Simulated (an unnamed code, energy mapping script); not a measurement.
# MnGe: energy mapping under LDA, part 2 of 2

How strongly do the moments of MnGe couple under LDA? The plan is to run several orders and fit a Heisenberg model.

LDA; plane waves, collinear spin, no spin–orbit coupling.

So far. Step 4 (Order 3: uncompensated +++−, cell A of 8 atoms): The run ends ferromagnetic, not as typed: a moment turned or collapsed in the SCF or in the program's search for a lower state. Step 5 (Parallel start in cell B (16 atoms)): The run ends ferromagnetic. For each magnetic atom its energy differs from the parallel run of the first cell by -0.04 meV, an error that one common reference would have brought in.

In doubt: warnings of the run leave room for a lower electronic state, so energies may not be the lowest and differences between runs may mislead.

## (6) Compensated +−−++−+− start in cell B (16 atoms)

Reversing part of the moments probes the couplings between the two sets.

input.yaml reads:

```yaml
crystal:
  lattice:
    - [4.72500306, 0.0, 0.0]
    - [0.0, 4.72500306, 0.0]
    - [0.0, 0.0, 9.45000612]
  atoms:
    - { symbol: Mn, position: [0.63711182, 0.13711182, 0.18144409], spin: 3.5 }
    - { symbol: Mn, position: [0.63711182, 0.13711182, 0.68144409], spin: -3.5 }
    - { symbol: Mn, position: [0.13711182, 0.36288818, 0.31855591], spin: -3.5 }
    - { symbol: Mn, position: [0.13711182, 0.36288818, 0.81855591], spin: 3.5 }
    - { symbol: Mn, position: [0.36288818, 0.63711182, 0.06855591], spin: 3.5 }
    - { symbol: Mn, position: [0.36288818, 0.63711182, 0.56855591], spin: -3.5 }
    - { symbol: Mn, position: [0.86288818, 0.86288818, 0.43144409], spin: 3.5 }
    - { symbol: Mn, position: [0.86288818, 0.86288818, 0.93144409], spin: -3.5 }
    - { symbol: Ge, position: [0.34236337, 0.84236337, 0.328818315] }
    - { symbol: Ge, position: [0.34236337, 0.84236337, 0.828818315] }
    - { symbol: Ge, position: [0.84236337, 0.65763663, 0.171181685] }
    - { symbol: Ge, position: [0.84236337, 0.65763663, 0.671181685] }
    - { symbol: Ge, position: [0.65763663, 0.34236337, 0.421181685] }
    - { symbol: Ge, position: [0.65763663, 0.34236337, 0.921181685] }
    - { symbol: Ge, position: [0.15763663, 0.15763663, 0.078818315] }
    - { symbol: Ge, position: [0.15763663, 0.15763663, 0.578818315] }
magnetization:
  spin_polarized: true
kpoints:
  mp_grid: { grid: [7, 7, 4] }
hamiltonian:
  xc: lda
scf:
  occupations: { method: fermi_dirac, width: 0.1 }
output:
  eigenvalues: true
```

Command:

```
dft run input.yaml --threads 8 --pin off --max-ram 14336MiB --backend cpu --events-out ev --progress --plain --runs-dir out
```

Numbers of over 12 decimals in the logs are rounded to 6 here.

Log:

```text
Engine: dft, x86_64-unknown-linux-gnu
Pseudopotentials: kind: paw
Pseudopotential: Mn, paw, valence charge 15, recommended cutoff 420 eV (normal), Mn.paw
Pseudopotential: Ge, paw, valence charge 14, recommended cutoff 420 eV (normal), Ge.paw
Functional definition: SPW92
  exchange = slater_x
  correlation = pw_c
Crystal: 16 atoms, lattice volume = 210.978 Å³
Basis set: ecut = 420 eV, 4191 PW (Γ)
Bands: 156, of which v1, the nominal top of the filled ones, is band 116 counted from 1 (115 counted from 0)
Symmetry: 2 space group operations
[...]
SCF 2 converged in 4 iterations: F = -64457.862931 eV  dr2 = 5.83e-8
[...]
the translation (0, 0, 0.5) carries every atom to within crystal.symmetry.tolerance of an atom of its element with the starting moment reversed, but both spin channels are solved: the run starts from a saved state that isn't shown to keep it, or this solve from the single point that its walk made first
[...]
spin=Collinear: Kerker preconditioning applied to the charge; magnetization (m = ρ↑ − ρ↓) channel mixes plain (no charge-response kernel on spin).
[...]
```

It took 19 min on 8 threads of Intel Xeon at 2.70GHz, shared host; peak memory 11 GiB.

The run was stopped unfinished when the time set aside for it ran out, so what it printed is not taken as a result.

## (7) Run 6 (compensated +++−−−+−; cell B, 16 atoms)

Reversing part of the moments probes the couplings between the two sets.

Edit input.yaml of step 6 so:

```diff
@@ -7,6 +7,6 @@
     - { symbol: Mn, position: [0.63711182, 0.13711182, 0.18144409], spin: 3.5 }
-    - { symbol: Mn, position: [0.63711182, 0.13711182, 0.68144409], spin: -3.5 }
-    - { symbol: Mn, position: [0.13711182, 0.36288818, 0.31855591], spin: -3.5 }
-    - { symbol: Mn, position: [0.13711182, 0.36288818, 0.81855591], spin: 3.5 }
-    - { symbol: Mn, position: [0.36288818, 0.63711182, 0.06855591], spin: 3.5 }
+    - { symbol: Mn, position: [0.63711182, 0.13711182, 0.68144409], spin: 3.5 }
+    - { symbol: Mn, position: [0.13711182, 0.36288818, 0.31855591], spin: 3.5 }
+    - { symbol: Mn, position: [0.13711182, 0.36288818, 0.81855591], spin: -3.5 }
+    - { symbol: Mn, position: [0.36288818, 0.63711182, 0.06855591], spin: -3.5 }
     - { symbol: Mn, position: [0.36288818, 0.63711182, 0.56855591], spin: -3.5 }
```

Log:

```text
[...]
Crystal: 16 atoms, lattice volume = 210.978 Å³
Basis set: ecut = 420 eV, 4191 PW (Γ)
Bands: 156, of which v1, the nominal top of the filled ones, is band 116 counted from 1 (115 counted from 0)
Symmetry: 1 space group operations
[...]
k-points: 99 of 196 (time reversal used)
[...]
Starting moments: Σ|m| = 28 μB on 8 of 16 sites
[...]
k-point 0 ↑: bands = [... 112 lower, 16.9170, 16.9926, 16.9926, 16.9927, 17.2050, 17.2050, 17.2102, 17.2102, ... 36 higher]
  k-point 1 ↑: bands = [... 112 lower, 16.8669, 16.9082, 16.9978, 17.1183, 17.1767, 17.1797, 17.2105, 17.2122, ... 36 higher]
  k-point 2 ↑: bands = [... 112 lower, 16.8672, 16.8672, 17.0926, 17.0926, 17.1805, 17.1805, 17.2084, 17.2085, ... 36 higher]
  k-point 98 ↓: bands = [... 112 lower, 14.9798, 15.0254, 15.2092, 15.2307, 15.3890, 15.4289, 15.5677, 15.6697, ... 36 higher]
[key lines of the parts left out:]
SCF converged after 15 iterations
Magnetization: -13.2529 μB (109.3736 up, 122.6264 down)
Free energy (F): -64458.109269 eV
Fermi energy:    16.146841 eV
```

Elapsed: 16 min, on 8 threads; peak memory 7.1 GiB.

The run ends ferromagnetic, not as typed: a moment turned or collapsed in the SCF or in the program's search for a lower state.

## (8) Compensated +−+−−+−+ start in cell B (16 atoms)

Reversing part of the moments probes the couplings between the two sets.

Edit input.yaml of step 7 so:

```diff
@@ -7,3 +7,3 @@
     - { symbol: Mn, position: [0.63711182, 0.13711182, 0.18144409], spin: 3.5 }
-    - { symbol: Mn, position: [0.63711182, 0.13711182, 0.68144409], spin: 3.5 }
+    - { symbol: Mn, position: [0.63711182, 0.13711182, 0.68144409], spin: -3.5 }
     - { symbol: Mn, position: [0.13711182, 0.36288818, 0.31855591], spin: 3.5 }
@@ -11,5 +11,5 @@
     - { symbol: Mn, position: [0.36288818, 0.63711182, 0.06855591], spin: -3.5 }
-    - { symbol: Mn, position: [0.36288818, 0.63711182, 0.56855591], spin: -3.5 }
-    - { symbol: Mn, position: [0.86288818, 0.86288818, 0.43144409], spin: 3.5 }
-    - { symbol: Mn, position: [0.86288818, 0.86288818, 0.93144409], spin: -3.5 }
+    - { symbol: Mn, position: [0.36288818, 0.63711182, 0.56855591], spin: 3.5 }
+    - { symbol: Mn, position: [0.86288818, 0.86288818, 0.43144409], spin: -3.5 }
+    - { symbol: Mn, position: [0.86288818, 0.86288818, 0.93144409], spin: 3.5 }
     - { symbol: Ge, position: [0.34236337, 0.84236337, 0.328818315] }
```

Log:

```text
[...]
Crystal: 16 atoms, lattice volume = 210.978 Å³
Basis set: ecut = 420 eV, 4191 PW (Γ)
Bands: 156, of which v1, the nominal top of the filled ones, is band 116 counted from 1 (115 counted from 0)
Symmetry: 2 space group operations
[...]
k-points: 60 of 196 (time reversal used)
[...]
Starting moments: Σ|m| = 28 μB on 8 of 16 sites
[...]
k-point 0 ↑: bands = [... 112 lower, 16.9170, 16.9926, 16.9926, 16.9926, 17.2049, 17.2049, 17.2101, 17.2102, ... 36 higher]
  k-point 1 ↑: bands = [... 112 lower, 16.8669, 16.9082, 16.9977, 17.1183, 17.1766, 17.1796, 17.2104, 17.2122, ... 36 higher]
  k-point 2 ↑: bands = [... 112 lower, 16.8672, 16.8672, 17.0925, 17.0925, 17.1805, 17.1805, 17.2084, 17.2084, ... 36 higher]
  k-point 59 ↓: bands = [... 112 lower, 15.0473, 15.1104, 15.1511, 15.2104, 15.2315, 15.2974, 15.3639, 15.3893, ... 36 higher]
[key lines of the parts left out:]
SCF converged after 15 iterations
Magnetization: -13.2529 μB (109.3736 up, 122.6264 down)
Free energy (F): -64458.109269 eV
Fermi energy:    16.146799 eV
```

Elapsed: 16 min, on 8 threads; peak memory 11 GiB.

The run ends ferromagnetic, not as typed: a moment turned or collapsed in the SCF or in the program's search for a lower state.

## (9) From energies to couplings

Each energy difference is a sum of couplings weighted by the pairs that the order reverses. A few near shells are fitted to the differences by least squares. Energies are those extrapolated to zero occupation width, not the free energies F.

The orders side by side; each is measured from the parallel order in the same cell and on the same mesh:

| order | atoms | energy (meV a magnetic atom) | moments (μB) | moments kept as typed |
| --- | --- | --- | --- | --- |
| parallel in cell A | 8 | 0.00 | 1.70 | yes |
| compensated ++−− in cell A (typed; ended ferromagnetic) | 8 | 0.00 | 1.70 | no |
| uncompensated +++− in cell A (typed; ended ferromagnetic) | 8 | 0.00 | 1.70 | no |
| parallel in cell B | 16 | 0.00 | 1.70 | yes |
| compensated +++−−−+− in cell B (typed; ended ferromagnetic) | 16 | 0.00 | 1.70 | no |
| compensated +−+−−+−+ in cell B (typed; ended ferromagnetic) | 16 | 0.00 | 1.70 | no |

No pair of orders in one cell converged with its signs kept, so no coupling can be fitted.

## (10) Outcome

```json
{
  "couplings": "not obtained"
}
```

No pair of a parallel and an opposed order came out as typed: 1 of 7 runs did not finish, and those that did end ferromagnetic. That shows what these starts end on, not which order is the ground state.

[Logs and program files are shortened in this print: banners, set-up blocks, solver, clock and traceback lines can be left out without a mark of their own.]

[Logs are printed without paths, hosts, clocks, repeated set-up lines and the standing remarks that a program may print on its own settings, such as how far it seeks lower states.]

[Hosts, paths, dates, database ids (printed as entryN), source tags and the programs' standing remarks are cut or masked in the printed files.]

[Where a cell is said to come from a database of computed structures, the database is the Materials Project.]
